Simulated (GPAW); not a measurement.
**CrTe: parallel, opposed and spinless runs**

A self-consistent run ends on one state, which hangs on the start. Several orders of CrTe are started in GPAW and their energies compared.

Main program and level: GPAW 26.7.0; PBE with U = 3.5 eV on Cr d; plane waves with GPAW's PAW setups, scalar-relativistic.

The experiments to compare with:

For CrTe, NiAs-type hexagonal (bulk CrTe grown from CrCl3 and Te, 2 K), “Strong intrinsic room-temperature ferromagnetism in freestanding non-van der Waals ultrathin 2D crystals” (2021, pmc:8478980) gives, by vibrating sample magnetometry: moment (saturation moment per Cr, bulk) about 2.3 μB [saturation magnetization of bulk powder-grown sample converted to moment per Cr].

This is a report of a sequence of runs, with most program output left out.

## Step 1: The structure

Symmetry: P6_3/mmc, No. 194, hexagonal system. Conventional cell: a = 3.981 Å, b = 3.981 Å, c = 6.211 Å, α = 90.00°, β = 90.00°, γ = 120.00°. Cr has 6 Te at 2.77 Å and 2 Cr at 3.11 Å nearest. Nearest to Te lie 6 Cr at 2.77 Å. Farther neighbours and most contacts between anions are not listed.

## Step 2: Run 1 (ferro ++)

Parallel moments need no larger cell; this start tests for a ferromagnetic state only. A Hubbard term is added for the open shell, at a value in common use.

Contents of order1.py:

```python
import json
import numpy as np
from ase import Atoms
from ase.parallel import paropen, parprint
from gpaw import GPAW

atoms = Atoms(['Cr', 'Cr', 'Te', 'Te'],
    cell=[[3.981, 0.0, 0.0],
         [-1.9905, 3.44764713, 0.0],
         [0.0, 0.0, 6.211]],
    scaled_positions=[[0.0, 0.0, 0.0],
         [0.0, 0.0, 0.5],
         [0.33333333, 0.66666667, 0.25],
         [0.66666667, 0.33333333, 0.75]],
    pbc=True,
    magmoms=[3.0, 3.0, 0.0, 0.0])
atoms.calc = GPAW(mode={'name': 'pw', 'ecut': 550},
    xc='PBE',
    kpts={'size': (8, 8, 4), 'gamma': True},
    occupations={'name': 'fermi-dirac', 'width': 0.05},
    convergence={'density': 1e-05, 'energy': 1e-05},
    maxiter=200,
    setups={'Cr': ':d,3.5'},
    symmetry={'tolerance': 1e-4},
    txt='order1.txt')
e = atoms.get_potential_energy(force_consistent=True)
res = {'free_energy': e, 'energy_sigma0': atoms.get_potential_energy(), 'fermi_energy': atoms.calc.get_fermi_level()}
res['moments'] = atoms.get_magnetic_moments().tolist()
res['total'] = atoms.get_magnetic_moment()
parprint('site moments (muB):', np.round(res['moments'], 3))
parprint(f"total moment: {res['total']:.3f} muB")
parprint(f'free energy: {e:.6f} eV')
atoms.calc.write('order1.gpw')
with paropen('results.json', 'w') as f:
    json.dump(res, f)
```

Run with:

```sh
$ OMP_NUM_THREADS=1 mpirun -n 4 gpaw python order1.py > order1.log
```

Run time: 21 s. Hardware: 4 MPI ranks of Intel Xeon Platinum 8488C (Sapphire Rapids), shared host; peak memory 0.88 GiB; 83 s of CPU time.

Spin moment in the augmentation sphere by atom:

| atom | spin moment in the augmentation sphere (μB) |
| --- | --- |
| Cr1 | 3.73 |
| Cr2 | 3.73 |
| Te3 | -0.18 |
| Te4 | -0.18 |

This step gave:

```
magnetization : 8.000 μB
final state   : ferromagnetic
```

After 14 cycles the largest moment stands at 3.73 μB.

## Step 3: Start 2: antiferro +-

Reversing part of the moments tests the sign of the couplings between them.

order2.py is the script of step 2 with these lines changed:

```diff
@@ -15,3 +15,3 @@
     pbc=True,
-    magmoms=[3.0, 3.0, 0.0, 0.0])
+    magmoms=[3.0, -3.0, 0.0, 0.0])
 atoms.calc = GPAW(mode={'name': 'pw', 'ecut': 550},
@@ -24,3 +24,3 @@
     symmetry={'tolerance': 1e-4},
-    txt='order1.txt')
+    txt='order2.txt')
 e = atoms.get_potential_energy(force_consistent=True)
@@ -32,3 +32,3 @@
 parprint(f'free energy: {e:.6f} eV')
-atoms.calc.write('order1.gpw')
+atoms.calc.write('order2.gpw')
 with paropen('results.json', 'w') as f:
```

Run with:

```sh
$ OMP_NUM_THREADS=1 mpirun -n 4 gpaw python order2.py > order2.log
```

Run time: 21 s. Hardware: 4 MPI ranks; peak memory 0.87 GiB.

Spin moment in the augmentation sphere by atom:

| atom | spin moment in the augmentation sphere (μB) |
| --- | --- |
| Cr1 | 3.67 |
| Cr2 | -3.67 |
| Te3 | 0.00 |
| Te4 | 0.00 |

This step gave:

```yaml
magnetization: 0 μB
final_state: antiferromagnetic
```

It lies 251 meV a seeded atom over the first start, and its largest moment is 3.67 μB against 3.73 μB.

## Step 4: Order 3, typed as antiferro q=(0,0,1/2) +-+-

The cell is doubled to 8 atoms to hold this order. Its mesh is chosen so that both cells sample the same points.

Contents of order3.py:

```python
import json
import numpy as np
from ase import Atoms
from ase.parallel import paropen, parprint
from gpaw import GPAW

atoms = Atoms(['Cr', 'Cr', 'Cr', 'Cr', 'Te', 'Te', 'Te', 'Te'],
    cell=[[3.981, 0.0, 0.0],
         [-1.9905, 3.44764713, 0.0],
         [0.0, 0.0, 12.422]],
    scaled_positions=[[0.0, 0.0, 0.0],
         [0.0, 0.0, 0.5],
         [0.0, 0.0, 0.25],
         [0.0, 0.0, 0.75],
         [0.33333333, 0.66666667, 0.125],
         [0.33333333, 0.66666667, 0.625],
         [0.66666667, 0.33333333, 0.375],
         [0.66666667, 0.33333333, 0.875]],
    pbc=True,
    magmoms=[3.0, -3.0, 3.0, -3.0, 0.0, 0.0, 0.0, 0.0])
atoms.calc = GPAW(mode={'name': 'pw', 'ecut': 550},
    xc='PBE',
    kpts={'size': (8, 8, 2), 'gamma': True},
    occupations={'name': 'fermi-dirac', 'width': 0.05},
    convergence={'density': 1e-05, 'energy': 1e-05},
    maxiter=200,
    setups={'Cr': ':d,3.5'},
    symmetry={'tolerance': 1e-4},
    txt='order3.txt')
e = atoms.get_potential_energy(force_consistent=True)
res = {'free_energy': e, 'energy_sigma0': atoms.get_potential_energy(), 'fermi_energy': atoms.calc.get_fermi_level()}
res['moments'] = atoms.get_magnetic_moments().tolist()
res['total'] = atoms.get_magnetic_moment()
parprint('site moments (muB):', np.round(res['moments'], 3))
parprint(f"total moment: {res['total']:.3f} muB")
parprint(f'free energy: {e:.6f} eV')
atoms.calc.write('order3.gpw')
with paropen('results.json', 'w') as f:
    json.dump(res, f)
```

Run with:

```sh
$ OMP_NUM_THREADS=1 mpirun -n 4 gpaw python order3.py > order3.log
```

Elapsed: 45 s, on 4 MPI ranks; peak memory 1.2 GiB.

Spin moment in the augmentation sphere by atom:

| atom | spin moment in the augmentation sphere (μB) |
| --- | --- |
| Cr1 | 3.70 |
| Cr2 | -3.70 |
| Cr3 | 3.70 |
| Cr4 | -3.70 |
| Te5 | -0.17 |
| Te6 | 0.17 |
| Te7 | 0.00 |
| Te8 | 0.00 |

Numbers from this step:

- magnetization: 0 μB
- final state: antiferromagnetic

It lies 121 meV a seeded atom over the first start, and its largest moment is 3.70 μB against 3.73 μB.

## Step 5: Start 4: antiferro q=(0,1/2,0) +--+

Another pattern of signs weighs the neighbour shells otherwise.

The cell is doubled to 8 atoms to hold this order. Its mesh is chosen so that both cells sample the same points.

Contents of order4.py:

```python
import json
import numpy as np
from ase import Atoms
from ase.parallel import paropen, parprint
from gpaw import GPAW

atoms = Atoms(['Cr', 'Cr', 'Cr', 'Cr', 'Te', 'Te', 'Te', 'Te'],
    cell=[[3.981, 0.0, 0.0],
         [-3.981, 6.89529426, 0.0],
         [0.0, 0.0, 6.211]],
    scaled_positions=[[0.0, 0.0, 0.0],
         [0.0, 0.5, 0.0],
         [0.0, 0.0, 0.5],
         [0.0, 0.5, 0.5],
         [0.33333333, 0.33333333, 0.25],
         [0.33333333, 0.83333333, 0.25],
         [0.66666667, 0.16666667, 0.75],
         [0.66666667, 0.66666667, 0.75]],
    pbc=True,
    magmoms=[3.0, -3.0, -3.0, 3.0, 0.0, 0.0, 0.0, 0.0])
atoms.calc = GPAW(mode={'name': 'pw', 'ecut': 550},
    xc='PBE',
    kpts={'size': (8, 4, 4), 'gamma': True},
    occupations={'name': 'fermi-dirac', 'width': 0.05},
    convergence={'density': 1e-05, 'energy': 1e-05},
    maxiter=200,
    setups={'Cr': ':d,3.5'},
    symmetry={'tolerance': 1e-4},
    txt='order4.txt')
e = atoms.get_potential_energy(force_consistent=True)
res = {'free_energy': e, 'energy_sigma0': atoms.get_potential_energy(), 'fermi_energy': atoms.calc.get_fermi_level()}
res['moments'] = atoms.get_magnetic_moments().tolist()
res['total'] = atoms.get_magnetic_moment()
parprint('site moments (muB):', np.round(res['moments'], 3))
parprint(f"total moment: {res['total']:.3f} muB")
parprint(f'free energy: {e:.6f} eV')
atoms.calc.write('order4.gpw')
with paropen('results.json', 'w') as f:
    json.dump(res, f)
```

Run with:

```sh
$ OMP_NUM_THREADS=1 mpirun -n 4 gpaw python order4.py > order4.log
```

Run time: 5.5 min. Hardware: 4 MPI ranks; peak memory 1.5 GiB; 22 min of CPU time.

Read from the output:

```
magnetization  : 0 μB
final state    : antiferromagnetic
largest moment : 3.682 μB
```

It lies 123 meV a seeded atom over the first start, and its largest moment is 3.68 μB against 3.73 μB.

## Step 6: Run 5 (antiferro q=(0,1/2,0) +-+-)

The cell is doubled to 8 atoms to hold this order. Its mesh is chosen so that both cells sample the same points.

order5.py is the script of step 5 with these lines changed:

```diff
@@ -19,3 +19,3 @@
     pbc=True,
-    magmoms=[3.0, -3.0, -3.0, 3.0, 0.0, 0.0, 0.0, 0.0])
+    magmoms=[3.0, -3.0, 3.0, -3.0, 0.0, 0.0, 0.0, 0.0])
 atoms.calc = GPAW(mode={'name': 'pw', 'ecut': 550},
@@ -28,3 +28,3 @@
     symmetry={'tolerance': 1e-4},
-    txt='order4.txt')
+    txt='order5.txt')
 e = atoms.get_potential_energy(force_consistent=True)
@@ -36,3 +36,3 @@
 parprint(f'free energy: {e:.6f} eV')
-atoms.calc.write('order4.gpw')
+atoms.calc.write('order5.gpw')
 with paropen('results.json', 'w') as f:
```

Run with:

```sh
$ OMP_NUM_THREADS=1 mpirun -n 4 gpaw python order5.py > order5.log
```

The job ended after 4.7 min (4 MPI ranks; peak memory 1.5 GiB).

This step gave:

```
magnetization  : 0 μB
final state    : antiferromagnetic
largest moment : 3.638 μB
```

It lies 169 meV a seeded atom over the first start, and its largest moment is 3.64 μB against 3.73 μB.

## Step 7: Start 6: no spin polarisation

This run holds no moments, which gives a state to set the others against.

Contents of nospin.py:

```python
import json
import numpy as np
from ase import Atoms
from ase.parallel import paropen, parprint
from gpaw import GPAW

atoms = Atoms(['Cr', 'Cr', 'Te', 'Te'],
    cell=[[3.981, 0.0, 0.0],
         [-1.9905, 3.44764713, 0.0],
         [0.0, 0.0, 6.211]],
    scaled_positions=[[0.0, 0.0, 0.0],
         [0.0, 0.0, 0.5],
         [0.33333333, 0.66666667, 0.25],
         [0.66666667, 0.33333333, 0.75]],
    pbc=True)
atoms.calc = GPAW(mode={'name': 'pw', 'ecut': 550},
    xc='PBE',
    kpts={'size': (8, 8, 4), 'gamma': True},
    occupations={'name': 'fermi-dirac', 'width': 0.05},
    convergence={'density': 1e-05, 'energy': 1e-05},
    maxiter=200,
    setups={'Cr': ':d,3.5'},
    symmetry={'tolerance': 1e-4},
    txt='nospin.txt')
e = atoms.get_potential_energy(force_consistent=True)
res = {'free_energy': e, 'energy_sigma0': atoms.get_potential_energy(), 'fermi_energy': atoms.calc.get_fermi_level()}
parprint(f'free energy: {e:.6f} eV')
atoms.calc.write('nospin.gpw')
with paropen('results.json', 'w') as f:
    json.dump(res, f)
```

Run with:

```sh
$ OMP_NUM_THREADS=1 mpirun -n 4 gpaw python nospin.py > nospin.log
```

The job ended after 16 s (4 MPI ranks; peak memory 0.76 GiB).

This step gave:

* final state: non-magnetic (no spin polarisation)

It lies 2748 meV a seeded atom over the first start.

## Step 8: Ranking

These are free energies at a smearing of 0.05 eV, so its entropy term is in the differences. They are divided by the number of seeded atoms, so that cells of unlike size compare. Wavevectors q in the names are fractions of the reciprocal vectors of the first run's cell.

Orders:

| start | final state | typed order kept | energy over the lowest (meV a seeded atom) | largest site moment (μB) | net moment (μB a primitive cell) | mesh matched | CPU time (s) |
| --- | --- | --- | --- | --- | --- | --- | --- |
| ferro ++ | ferromagnetic | yes | 0 | 3.727 | 8 | yes | 83.19 |
| antiferro +- | antiferromagnetic | yes | 251.5 | 3.671 | 0 | yes | 81.81 |
| antiferro q=(0,0,1/2) +-+- | antiferromagnetic | yes | 121 | 3.698 | 0 | yes | 178 |
| antiferro q=(0,1/2,0) +--+ | antiferromagnetic | yes | 122.9 | 3.682 | 0 | yes | 1322 |
| antiferro q=(0,1/2,0) +-+- | antiferromagnetic | yes | 169 | 3.638 | 0 | yes | 1124 |
| no spin polarisation | non-magnetic | - | 2748 | 0 | 0 | yes | 63.7 |

## Step 9: What came out

```json
{
  "lowest state found": "ferromagnetic (typed ferro ++)",
  "largest site moment": "3.73 μB",
  "next state": "antiferromagnetic, 121 meV a seeded atom higher",
  "run without spin seeds, over the lowest": "2748 meV a seeded atom"
}
```

In words: The lowest state found is ferromagnetic, reached from the start ferro ++, with moments up to 3.73 μB. The next state costs 121 meV a seeded atom. Only 6 starts are shown; other collinear patterns, canted and longer-period orders are not. A measured saturation moment is set beside the cell's net spin moment, without the orbital part, divided by the number of magnetic atoms.

Calculation against experiment:

| quantity | measured | PBE with U = 3.5 eV on Cr d |
| --- | --- | --- |
| moment (Cr) (μB) | 2.3 | 4.00 (+73.9 %) |

Measured values from pmc:8478980 (2021).

**Verdict.** The moment is off by +73.9 %. No cell relaxation is part of this session.

[Logs and program files are shortened in this print: banners, set-up blocks, solver, clock and traceback lines can be left out without a mark of their own.]

[Logs are printed without paths, hosts, clocks, repeated set-up lines and the standing remarks that a program may print on its own settings, such as how far it seeks lower states.]

[Hosts, paths, dates, database ids (printed as entryN), source tags and the programs' standing remarks are cut or masked in the printed files.]

[Where a cell is said to come from a database of computed structures, the database is the Materials Project.]
